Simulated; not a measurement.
# O_i (6-fold void) in Li3VO4 (Pmn2_1), charge −2

Wanted: the geometry of O_i (6-fold void) at charge −2 in Li3VO4 (Pmn2_1), and the states that it brings. We take a cell of 64 host atoms with 1 O put in.

Program: an electronic-structure code. Level of theory: plane-wave PAW DFT, PBEsol; relaxation and single points of a defect supercell at fixed charge in a uniform background. Results are calculated unless marked as measured.

## Step 1: Starting point

The cell holds 65 atoms: 24 Li, 8 V and 33 O. Its edges and angles: a = 9.648 Å, b = 9.648 Å, c = 9.648 Å, α = 98.7°, β = 111.7°, γ = 118.7°. It derives from Li3VO4 (space group Pmn2_1). Nearest the centre at fractional (0.414, 0.165, 0.249): O65 at 0.00 Å, Li23 at 2.02 Å, O33 at 2.02 Å, O42 at 2.02 Å, Li5 at 2.03 Å, Li9 at 2.03 Å, O57 at 2.29 Å, O37 at 2.37 Å. The cell carries charge −2.

Known beforehand: the electronic dielectric constant, (3.25, 3.13, 3.33), and the static one, (6.65, 6.29, 7.70), from a response run on this crystal (DFPT, PBEsol) at that run's own cell.

The cell's shortest repeat is 9.6 Å.

## Step 2: Geometry, PBEsol

Random displacements of about 0.05 Å break the site symmetry at the start, so that the relaxation can reach a distorted minimum if there is one. Forces are taken at one point at (¼, ¼, ¼). The cell holds 2 electrons more than the neutral one, with a uniform background that keeps it neutral on the whole.

The input, qm2.relax/input.yaml:

```yaml
crystal:
  lattice:
    - [-6.28601216, 5.41796067, 4.92165736]
    - [6.28601216, -5.41796067, 4.92165736]
    - [6.28601216, 5.41796067, -4.92165736]
  atoms:
    - { symbol: Li, position: [0.33914451, 0.12883353, 0.45779915] }
    - { symbol: Li, position: [0.33914451, 0.62883353, 0.95779915] }
    - { symbol: Li, position: [0.83914451, 0.12883353, 0.95779915] }
    - { symbol: Li, position: [0.83914451, 0.62883353, 0.45779915] }
    - { symbol: Li, position: [0.42103438, 0.38134536, 0.29220085] }
    - { symbol: Li, position: [0.42103438, 0.88134536, 0.79220085] }
    - { symbol: Li, position: [0.92103438, 0.38134536, 0.79220085] }
    - { symbol: Li, position: [0.92103438, 0.88134536, 0.29220085] }
    - { symbol: Li, position: [0.42103438, 0.12883353, 0.03968902] }
    - { symbol: Li, position: [0.42103438, 0.62883353, 0.53968902] }
    - { symbol: Li, position: [0.92103438, 0.12883353, 0.53968902] }
    - { symbol: Li, position: [0.92103438, 0.62883353, 0.03968902] }
    - { symbol: Li, position: [0.33914451, 0.38134536, 0.71031098] }
    - { symbol: Li, position: [0.33914451, 0.88134536, 0.21031098] }
    - { symbol: Li, position: [0.83914451, 0.38134536, 0.21031098] }
    - { symbol: Li, position: [0.83914451, 0.88134536, 0.71031098] }
    - { symbol: Li, position: [0.08861835, 0.25533765, 0.33328069] }
    - { symbol: Li, position: [0.08861835, 0.75533765, 0.83328069] }
    - { symbol: Li, position: [0.58861835, 0.25533765, 0.83328069] }
    - { symbol: Li, position: [0.58861835, 0.75533765, 0.33328069] }
    - { symbol: Li, position: [0.17205696, 0.25533765, 0.91671931] }
    - { symbol: Li, position: [0.17205696, 0.75533765, 0.41671931] }
    - { symbol: Li, position: [0.67205696, 0.25533765, 0.41671931] }
    - { symbol: Li, position: [0.67205696, 0.75533765, 0.91671931] }
    - { symbol: V, position: [0.08546854, 0.00052658, 0.08494196] }
    - { symbol: V, position: [0.08546854, 0.50052658, 0.58494196] }
    - { symbol: V, position: [0.58546854, 0.00052658, 0.58494196] }
    - { symbol: V, position: [0.58546854, 0.50052658, 0.08494196] }
    - { symbol: V, position: [0.16558462, 0.00052658, 0.66505804] }
    - { symbol: V, position: [0.16558462, 0.50052658, 0.16505804] }
    - { symbol: V, position: [0.66558462, 0.00052658, 0.16505804] }
    - { symbol: V, position: [0.66558462, 0.50052658, 0.66505804] }
    - { symbol: O, position: [0.21519257, 0.1676592, 0.27234663] }
    - { symbol: O, position: [0.21519257, 0.6676592, 0.77234663] }
    - { symbol: O, position: [0.71519257, 0.1676592, 0.77234663] }
    - { symbol: O, position: [0.71519257, 0.6676592, 0.27234663] }
    - { symbol: O, position: [0.41314872, 0.32682811, 0.08632061] }
    - { symbol: O, position: [0.41314872, 0.82682811, 0.58632061] }
    - { symbol: O, position: [0.91314872, 0.32682811, 0.58632061] }
    - { symbol: O, position: [0.91314872, 0.82682811, 0.08632061] }
    - { symbol: O, position: [0.21519257, 0.44284594, 0.54753337] }
    - { symbol: O, position: [0.21519257, 0.94284594, 0.04753337] }
    - { symbol: O, position: [0.71519257, 0.44284594, 0.04753337] }
    - { symbol: O, position: [0.71519257, 0.94284594, 0.54753337] }
    - { symbol: O, position: [0.14531257, 0.44284594, 0.97765337] }
    - { symbol: O, position: [0.14531257, 0.94284594, 0.47765337] }
    - { symbol: O, position: [0.64531257, 0.44284594, 0.47765337] }
    - { symbol: O, position: [0.64531257, 0.94284594, 0.97765337] }
    - { symbol: O, position: [0.14531257, 0.1676592, 0.70246663] }
    - { symbol: O, position: [0.14531257, 0.6676592, 0.20246663] }
    - { symbol: O, position: [0.64531257, 0.1676592, 0.20246663] }
    - { symbol: O, position: [0.64531257, 0.6676592, 0.70246663] }
    - { symbol: O, position: [0.37002561, 0.05452162, 0.81550399] }
    - { symbol: O, position: [0.37002561, 0.55452162, 0.31550399] }
    - { symbol: O, position: [0.87002561, 0.05452162, 0.31550399] }
    - { symbol: O, position: [0.87002561, 0.55452162, 0.81550399] }
    - { symbol: O, position: [0.48901763, 0.05452162, 0.43449601] }
    - { symbol: O, position: [0.48901763, 0.55452162, 0.93449601] }
    - { symbol: O, position: [0.98901763, 0.05452162, 0.93449601] }
    - { symbol: O, position: [0.98901763, 0.55452162, 0.43449601] }
    - { symbol: O, position: [0.49050749, 0.32682811, 0.66367939] }
    - { symbol: O, position: [0.49050749, 0.82682811, 0.16367939] }
    - { symbol: O, position: [0.99050749, 0.32682811, 0.16367939] }
    - { symbol: O, position: [0.99050749, 0.82682811, 0.66367939] }
    - { symbol: O, position: [0.414178, 0.165194, 0.248984] }
  host:
    repeats: [1, 1, 1]
    atoms:
      - { symbol: Li, position: [0.33914451, 0.12883353, 0.45779915] }
      - { symbol: Li, position: [0.33914451, 0.62883353, 0.95779915] }
      # ... 62 more atoms of the perfect host
total_charge: -2
basis:
  ecutwfc: 420
  xc_grid: 2
hamiltonian:
  xc: pbesol
kpoints:
  mp_grid: { grid: [1, 1, 1], shift: [0.25, 0.25, 0.25] }
scf:
  occupations: { method: fixed }
  max_iter: 60
output:
  forces: true
  charged_corrections:
    epsilon: [3.25, 3.13, 3.33]
    static_epsilon: [6.65, 6.29, 7.7]
    defect_position: [0.414178, 0.165194, 0.248984]
relax:
  f_tol: 0.02
  max_steps: 80
  random_displacement: { amplitude: 0.05, seed: 4522 }
checkpoint:
  write: "../qm2.relax.run"
  compress: false
  write_wavefunctions: true
  write_every: 100000
```

The run is started by

```
> dft run input.yaml --threads 4 --pin off --max-ram 7536MiB --backend cpu --events-out ev --progress --plain --runs-dir out
```

Numbers of over 12 decimals in the logs are rounded to 6 here.

Output:

```text
[... repeated set-up lines and file paths are left out, and long positions are rounded to six places ...]
Engine: dft, aarch64-unknown-linux-gnu
Pseudopotentials: kind: paw
Pseudopotential: Li, paw, valence charge 3, recommended cutoff 420 eV (normal), Li.paw
Pseudopotential: V, paw, valence charge 13, recommended cutoff 420 eV (normal), V.paw
Pseudopotential: O, paw, valence charge 6, recommended cutoff 420 eV (normal), O.paw
Functional definition: PBEsol
  exchange = pbesol_x
  correlation = pbesol_c
Crystal: 65 atoms, lattice volume = 670.475 Å³
Basis set: ecut = 420 eV, 13091 PW (Γ), exchange–correlation on 144×144×144 points (8 copies of the dense FFT grid, shifted against one another)
Bands: 253, of which v1, the nominal top of the filled ones, is band 188 counted from 1 (187 counted from 0)
Symmetry: 1 space group operations
k-points: 1
Non-local potential: Li, projectors of the file, l = 0: 3, l = 1: 2, l = 2: 1
Non-local potential: V, projectors of the file, l = 0: 3, l = 1: 2, l = 2: 3, l = 3: 1
Non-local potential: O, projectors of the file, l = 0: 2, l = 1: 2, l = 2: 1
PAW form: soft (Blöchl's): semilocal exchange-correlation on the pseudo side does not see the compensation charge
PAW frozen core: V, regenerated for the run's functional, and the local potential with it (the file was generated under x = pbe(κ = 0.804, μ = 0.219515), c = pbe(β = 0.066725))
PAW frozen core: O, regenerated for the run's functional, and the local potential with it (the file was generated under x = pbe(κ = 0.804, μ = 0.219515), c = pbe(β = 0.066725))
PAW one-centre angular grid: Li, 110 points (default); XC on 64 Gauss nodes
PAW one-centre angular grid: V, 590 points (default); XC on 64 Gauss nodes
PAW one-centre angular grid: O, 110 points (default); XC on 64 Gauss nodes
Initial density: superposition of atomic densities (neutral atoms scaled as one to the charged cell's electrons: chi_scale 0, normalization atom), corrected by the library's trained network
Initial wavefunctions: pseudopotential atomic-orbital guess
Functional: x = pbesol(κ = 0.804, μ = 0.123457), c = pbesol(β = 0.046)
SCF iter   1: F=—  HF=-46516.710583 eV  |F-HF|=—  |Δ(HF+E_count)|=         —  Δρ=4.00e-2  dr2=1.74e1  ethr=1.77e-3  ⟨swp⟩=4.0  Hψ=656  notcnv=0  defer=55
preconditioner: auto → Resta (q_TF=auto, 2.478 Å⁻¹)  ε∞=4.8  [insulator: Δε(μ)=2.434 eV  Ē_g=11.933 eV  n_scr=170 (ndim 8)  ℏωp=23.3 eV  f_vac=0.043  ε∞_Penn≈4.8]
SCF iter   2: F=—  HF=-46519.077706 eV  |F-HF|=—  |Δ(HF+E_count)|=    2.37e0  Δρ=1.29e-1  dr2=2.10e2  ethr=1.77e-3  ⟨swp⟩=2.0  Hψ=374  notcnv=0  defer=54  recentre
SCF iter   3: F=—  HF=-46515.599026 eV  |F-HF|=—  |Δ(HF+E_count)|=    3.48e0  Δρ=3.27e-2  dr2=1.30e1  ethr=1.77e-3  ⟨swp⟩=3.0  Hψ=411  notcnv=0  defer=52
SCF iter   4: F=—  HF=-46514.397884 eV  |F-HF|=—  |Δ(HF+E_count)|=    1.20e0  Δρ=2.13e-2  dr2=6.53e0  ethr=1.77e-3  ⟨swp⟩=2.0  Hψ=280  notcnv=0  defer=51
SCF iter   5: F=—  HF=-46513.601704 eV  |F-HF|=—  |Δ(HF+E_count)|=   7.96e-1  Δρ=1.06e-2  dr2=8.41e-1  ethr=1.74e-3  ⟨swp⟩=2.0  Hψ=267  notcnv=0  defer=62
SCF iter   6: F=—  HF=-46513.993033 eV  |F-HF|=—  |Δ(HF+E_count)|=   3.91e-1  Δρ=2.11e-2  dr2=5.02e0  ethr=2.24e-4  ⟨swp⟩=3.0  Hψ=425  notcnv=0  defer=60  recentre
SCF iter   7: F=—  HF=-46513.547060 eV  |F-HF|=—  |Δ(HF+E_count)|=   4.46e-1  Δρ=7.49e-3  dr2=8.67e-1  ethr=2.24e-4  ⟨swp⟩=2.0  Hψ=417  notcnv=0  defer=59
SCF iter   8: F=—  HF=-46513.518789 eV  |F-HF|=—  |Δ(HF+E_count)|=   2.83e-2  Δρ=7.10e-3  dr2=8.17e-1  ethr=2.24e-4  ⟨swp⟩=2.0  Hψ=200  notcnv=0  defer=61
SCF iter   9: F=—  HF=-46513.468011 eV  |F-HF|=—  |Δ(HF+E_count)|=   5.08e-2  Δρ=2.10e-3  dr2=3.15e-2  ethr=2.17e-4  ⟨swp⟩=2.0  Hψ=201  notcnv=0  defer=61
SCF iter  10: F=—  HF=-46513.465236 eV  |F-HF|=—  |Δ(HF+E_count)|=   2.78e-3  Δρ=1.59e-3  dr2=2.98e-2  ethr=8.38e-6  ⟨swp⟩=2.0  Hψ=419  notcnv=0  defer=63
SCF iter  11: F=—  HF=-46513.463966 eV  |F-HF|=—  |Δ(HF+E_count)|=   1.27e-3  Δρ=9.18e-4  dr2=1.13e-2  ethr=7.92e-6  ⟨swp⟩=2.0  Hψ=294  notcnv=0  defer=63
SCF iter  12: F=—  HF=-46513.463877 eV  |F-HF|=—  |Δ(HF+E_count)|=   8.94e-5  Δρ=9.25e-4  dr2=1.17e-2  ethr=3.00e-6  ⟨swp⟩=2.0  Hψ=199  notcnv=0  defer=62
SCF iter  13: F=—  HF=-46513.463418 eV  |F-HF|=—  |Δ(HF+E_count)|=   4.59e-4  Δρ=2.07e-4  dr2=3.85e-4  ethr=3.00e-6  ⟨swp⟩=2.0  Hψ=199  notcnv=0  defer=60
SCF iter  14: F=—  HF=-46513.463146 eV  |F-HF|=—  |Δ(HF+E_count)|=   2.72e-4  Δρ=1.60e-4  dr2=2.66e-4  ethr=1.02e-7  ⟨swp⟩=2.0  Hψ=293  notcnv=0  defer=59
SCF iter  15: F=—  HF=-46513.463147 eV  |F-HF|=—  |Δ(HF+E_count)|=   5.02e-7  Δρ=1.27e-4  dr2=1.71e-4  ethr=7.06e-8  ⟨swp⟩=1.0  Hψ=253  notcnv=0  defer=59
SCF iter  16: F=—  HF=-46513.463142 eV  |F-HF|=—  |Δ(HF+E_count)|=   4.78e-6  Δρ=5.38e-5  dr2=2.72e-5  ethr=4.56e-8  ⟨swp⟩=2.0  Hψ=197  notcnv=0  defer=59
SCF iter  17: F=-46513.463141 eV  HF=-46513.463141 eV  |F-HF|=4.86e-7  |Δ(HF+E_count)|=   5.82e-7  Δρ=2.18e-5  dr2=2.65e-6  ethr=2.66e-9  ⟨swp⟩=2.0  Hψ=599  notcnv=0
SCF 1 converged in 17 iterations: F = -46513.463141 eV  dr2 = 2.65e-6
  greatest PAW one-centre occupation: 1.000 electrons in one spin orbital (limit 2), on the Li atom at site 8 (counted from 0), in its partial waves of l = 0
relax step   1: F+E_penalty+E_count = -46513.46314096 eV  Δ(F+E_penalty+E_count) = +0.000e0 eV  max|allowed force component| = 3.939e0 eV/Å  Δτ_max = 0.0000 Å  (17 SCF iters, dr2 threshold 1.00e-5 eV, accepted)
[... the SCF cycles and remarks between the steps are left out from here to the last step ...]
relax step   2: F+E_penalty+E_count = -46516.37795384 eV  Δ(F+E_penalty+E_count) = -2.915e0 eV  max|allowed force component| = 2.434e0 eV/Å  Δτ_max = 0.1863 Å  (12 SCF iters, dr2 threshold 1.00e-4 eV, accepted)
relax step   3: F+E_penalty+E_count = -46518.00320066 eV  Δ(F+E_penalty+E_count) = -1.625e0 eV  max|allowed force component| = 1.376e0 eV/Å  Δτ_max = 0.1907 Å  (9 SCF iters, dr2 threshold 1.00e-4 eV, accepted)
relax step   4: F+E_penalty+E_count = -46518.63235181 eV  Δ(F+E_penalty+E_count) = -6.292e-1 eV  max|allowed force component| = 1.098e0 eV/Å  Δτ_max = 0.1977 Å  (8 SCF iters, dr2 threshold 1.00e-4 eV, accepted)
relax step   5: F+E_penalty+E_count = -46518.91391239 eV  Δ(F+E_penalty+E_count) = -2.816e-1 eV  max|allowed force component| = 5.346e-1 eV/Å  Δτ_max = 0.1914 Å  (8 SCF iters, dr2 threshold 1.00e-4 eV, accepted)
relax step   6: F+E_penalty+E_count = -46518.98638131 eV  Δ(F+E_penalty+E_count) = -7.247e-2 eV  max|allowed force component| = 3.725e-1 eV/Å  Δτ_max = 0.1698 Å  (8 SCF iters, dr2 threshold 6.78e-5 eV, accepted)
relax step   7: F+E_penalty+E_count = -46519.04045958 eV  Δ(F+E_penalty+E_count) = -5.408e-2 eV  max|allowed force component| = 2.370e-1 eV/Å  Δτ_max = 0.0885 Å  (8 SCF iters, dr2 threshold 3.29e-5 eV, accepted)
relax step   8: F+E_penalty+E_count = -46519.05895081 eV  Δ(F+E_penalty+E_count) = -1.849e-2 eV  max|allowed force component| = 1.015e-1 eV/Å  Δτ_max = 0.0563 Å  (6 SCF iters, dr2 threshold 2.27e-5 eV, accepted)
relax step   9: F+E_penalty+E_count = -46519.06699388 eV  Δ(F+E_penalty+E_count) = -8.043e-3 eV  max|allowed force component| = 6.844e-2 eV/Å  Δτ_max = 0.0254 Å  (8 SCF iters, dr2 threshold 1.89e-6 eV, accepted)
relax step  10: F+E_penalty+E_count = -46519.06743755 eV  Δ(F+E_penalty+E_count) = -4.437e-4 eV  max|allowed force component| = 1.395e-2 eV/Å  Δτ_max = 0.0055 Å  (7 SCF iters, dr2 threshold 8.60e-7 eV, accepted)
iter 1 solved again at ethr=5.96e-11 eV; its pass at ethr=3.10e-3 eV (dr2=2.24e-7 eV) is discarded
SCF iter   1: F=—  HF=-46519.067434 eV  |F-HF|=—  |Δ(HF+E_count)|=         —  Δρ=5.68e-6  dr2=2.23e-7  ethr=5.96e-11  ⟨swp⟩=1.0  Hψ=578  notcnv=0  defer=50
SCF iter   2: F=—  HF=-46519.067438 eV  |F-HF|=—  |Δ(HF+E_count)|=   3.26e-6  Δρ=5.68e-6  dr2=2.50e-7  ethr=5.92e-11  ⟨swp⟩=2.0  Hψ=384  notcnv=0  defer=50
SCF iter   3: F=-46519.067438 eV  HF=-46519.067438 eV  |F-HF|=4.53e-9  |Δ(HF+E_count)|=   1.90e-8  Δρ=2.06e-6  dr2=3.25e-8  ethr=2.66e-11  ⟨swp⟩=1.0  Hψ=641  notcnv=0
SCF 11 converged in 3 iterations: F = -46519.067438 eV  dr2 = 3.25e-8
relax step  11: F+E_penalty+E_count = -46519.06743768 eV  Δ(F+E_penalty+E_count) = -1.273e-7 eV  max|allowed force component| = 1.391e-2 eV/Å  Δτ_max = 0.0000 Å  (3 SCF iters, accepted)
NSCF: frozen V_eff on 1 k-points
the band table was solved once a step of the walk had ended and its energy, with any forces and stress, was formed, with the checks that follow a solve (1041 applications of the Hamiltonian). They found nothing against the state; [...]
SCF converged after 3 iterations
Free energy (F): -46519.067438 eV
Harris-Foulkes:  -46519.067438 eV  (|F-HF|=4.53e-9)
Internal energy: -46519.067438 eV  (E = F + TS)
E sigma→0 (E₀):  -46519.067438 eV
Fermi energy:    5.225205 eV
--- Per-component energies (eV) ---
  E_band       = -4879.675636
  E_kinetic    = 9040.533464
  E_local      = -29317.156999  (includes V_loc(G=0)·N_el)
  E_nonlocal   = 413.908395
  E_hartree    = 11381.996021
  E_xc         = -3724.877478
  E_vxc        = -4773.233596  (∫ρ·V_xc dr)
  E_paw        = -14171.547981  (= ΣΔE_a)
  E_vpaw       = -3007.804722  (= ΣTr[D̂ρ^β])
  E_aug_tail   = 0.083713  (compensation charges beyond the density's cutoff)
  E_ewald      = -20144.368507
  E_core_change = 2.361934  (= ΣΔE_core)
  E_smearing   = -0.000000  (= −TS)
  E_closure    = 0.000000  (closes the sum)
  E_deformation_potential = -30.332987  (in the stress; not in F)
  Σ components = -46519.067438   (vs F -46519.067438, Δ=0.00e0)
--- Forces (eV/Å), atoms counted from 1 ---
  atom   1  Li     0.00371698     0.00087761     0.00180857
  atom   2  Li     0.00077346    -0.00045804     0.00005501
  [... 2 atoms left out ...]
  atom   5  Li     0.00078607     0.00535807     0.00240486
  [... 3 atoms left out ...]
  atom   9  Li    -0.00141794     0.00540790     0.00204379
  [... 4 atoms left out ...]
  atom  14  Li    -0.00390998     0.00181722     0.00147162
  [... 8 atoms left out ...]
  atom  23  Li     0.00026353    -0.00770729     0.00111702
  [... 9 atoms left out ...]
  atom  33  O     -0.00226968     0.00533778     0.00141462
  [... 3 atoms left out ...]
  atom  37  O     -0.00007861     0.00086927    -0.00436072
  [... 4 atoms left out ...]
  atom  42  O      0.00120385     0.00383628     0.00124858
  [... 14 atoms left out ...]
  atom  57  O     -0.00023780     0.00902400    -0.00700083
  [... 7 atoms left out ...]
  atom  65  O      0.00109703    -0.00809999    -0.00431941
  max |Σ_I F_I| component: 1.96e-5 eV/Å
--- Charged-cell corrections in eV (Makov–Payne, q = -2.000 e, ε = [6.650, 6.290, 7.700]) ---
  F (periodic)     = -46519.067438  (uncorrected; the corrections below are reported, never added to it)
  E_corr1          = +1.382556  (monopole, q²α_M/2ε̄L, of the cell on which ε is isotropic)
  F Makov-Payne    = -46517.684881  (F + E_corr1; no measured alignment; for a localised charge, not one spread in a band: unchecked)
  no potential alignment in this run, which stands beside a crystal: run the host's input off dft write-host-input, and read the two finished runs by dft place-levels (neither reads a slab, a wire or a sheet, whose cell leaves a vacuum)
--- Band table (eV) ---
  k-point 0: bands = ["-59.7924", "-59.7361", "-59.7356", "-59.6721", [... 245 left out ...] "13.8470", "13.9102", "14.0329", "14.0959"]
--- Relaxed structure (11 steps of the walk, 11 accepted, 0 SCFs on fresh bases) ---
  F+E_penalty+E_count = -46519.06743768 eV   max|allowed force component| = 1.391e-2 eV/Å
  atoms:
    - { symbol: Li, position: [0.334349, 0.129680, 0.431487] }
    - { symbol: Li, position: [0.340635, 0.632970, 0.959128] }
    [... 2 atoms left out ...]
    - { symbol: Li, position: [0.400325, 0.345474, 0.281783] }
    [... 3 atoms left out ...]
    - { symbol: Li, position: [0.400393, 0.118828, 0.055061] }
    [... 4 atoms left out ...]
    - { symbol: Li, position: [0.334334, 0.903045, 0.204812] }
    [... 8 atoms left out ...]
    - { symbol: Li, position: [0.616804, 0.233639, 0.383334] }
    [... 9 atoms left out ...]
    - { symbol: O, position: [0.148867, 0.147232, 0.277306] }
    [... 3 atoms left out ...]
    - { symbol: O, position: [0.423720, 0.342960, 0.080979] }
    [... 4 atoms left out ...]
    - { symbol: O, position: [0.148803, 0.871681, 0.001826] }
    [... 14 atoms left out ...]
    - { symbol: O, position: [0.506827, 0.048980, 0.458029] }
    [... 7 atoms left out ...]
    - { symbol: O, position: [0.362254, 0.125701, 0.236700] }
```

Wall time 77 s (4 threads of Arm Neoverse V2, shared host); peak memory 1.3 GiB; 4.8 min of CPU time.

The steps of the relaxation:

| step | energy less that of the first step (eV) | largest force component (eV/Å) |
| --- | --- | --- |
| 1 | 0.0000 | 3.9394 |
| 2 | -2.9148 | 2.4344 |
| 3 | -4.5401 | 1.3756 |
| 4 | -5.1692 | 1.0978 |
| 5 | -5.4508 | 0.5346 |
| 6 | -5.5232 | 0.3725 |
| 7 | -5.5773 | 0.2370 |
| 8 | -5.5958 | 0.1015 |
| 9 | -5.6039 | 0.0684 |
| 10 | -5.6043 | 0.0139 |
| 11 | -5.6043 | 0.0139 |

The atoms that moved most (Å, from the sites as typed, ahead of the random displacement, the mean shift of all atoms taken out):

| atom | dx | dy | dz | length |
| --- | --- | --- | --- | --- |
| O42 | -0.318 | -0.228 | -0.450 | 0.596 |
| O33 | 0.319 | -0.228 | -0.449 | 0.596 |
| Li23 | 0.000 | -0.368 | -0.212 | 0.425 |
| O65 | 0.000 | -0.140 | -0.387 | 0.411 |
| Li12 | -0.070 | -0.035 | 0.364 | 0.372 |
| Li8 | 0.070 | -0.034 | 0.363 | 0.371 |
| Li5 | -0.162 | 0.020 | -0.225 | 0.278 |
| Li9 | 0.162 | 0.020 | -0.224 | 0.277 |

The largest force component ends at 0.0139 eV/Å, within the tolerance of 0.02 eV/Å. The energy fell by 5.60 eV, counted from the randomly displaced start.

Neighbours of O65 at the end:

| atom | distance (Å) |
| --- | --- |
| Li23 | 1.911 |
| Li9 | 1.917 |
| Li5 | 1.917 |
| V25 | 1.930 |
| Li14 | 1.992 |
| Li1 | 1.992 |
| O42 | 2.327 |
| O33 | 2.327 |

[end of part 1 of 2]

[Logs are printed without paths, hosts, clocks, repeated set-up lines and the standing remarks that a program may print on its own settings, such as how far it seeks lower states.]

[Hosts, paths, dates, database ids (printed as entryN), source tags and the programs' standing remarks are cut or masked in the printed files.]

[A defect's name tells the site on which it was built; relaxed atoms can leave that site.]

[For some hosts the program warned that the k-mesh of the response run may be too coarse for force constants and the static dielectric constant; such warnings are not shown here.]
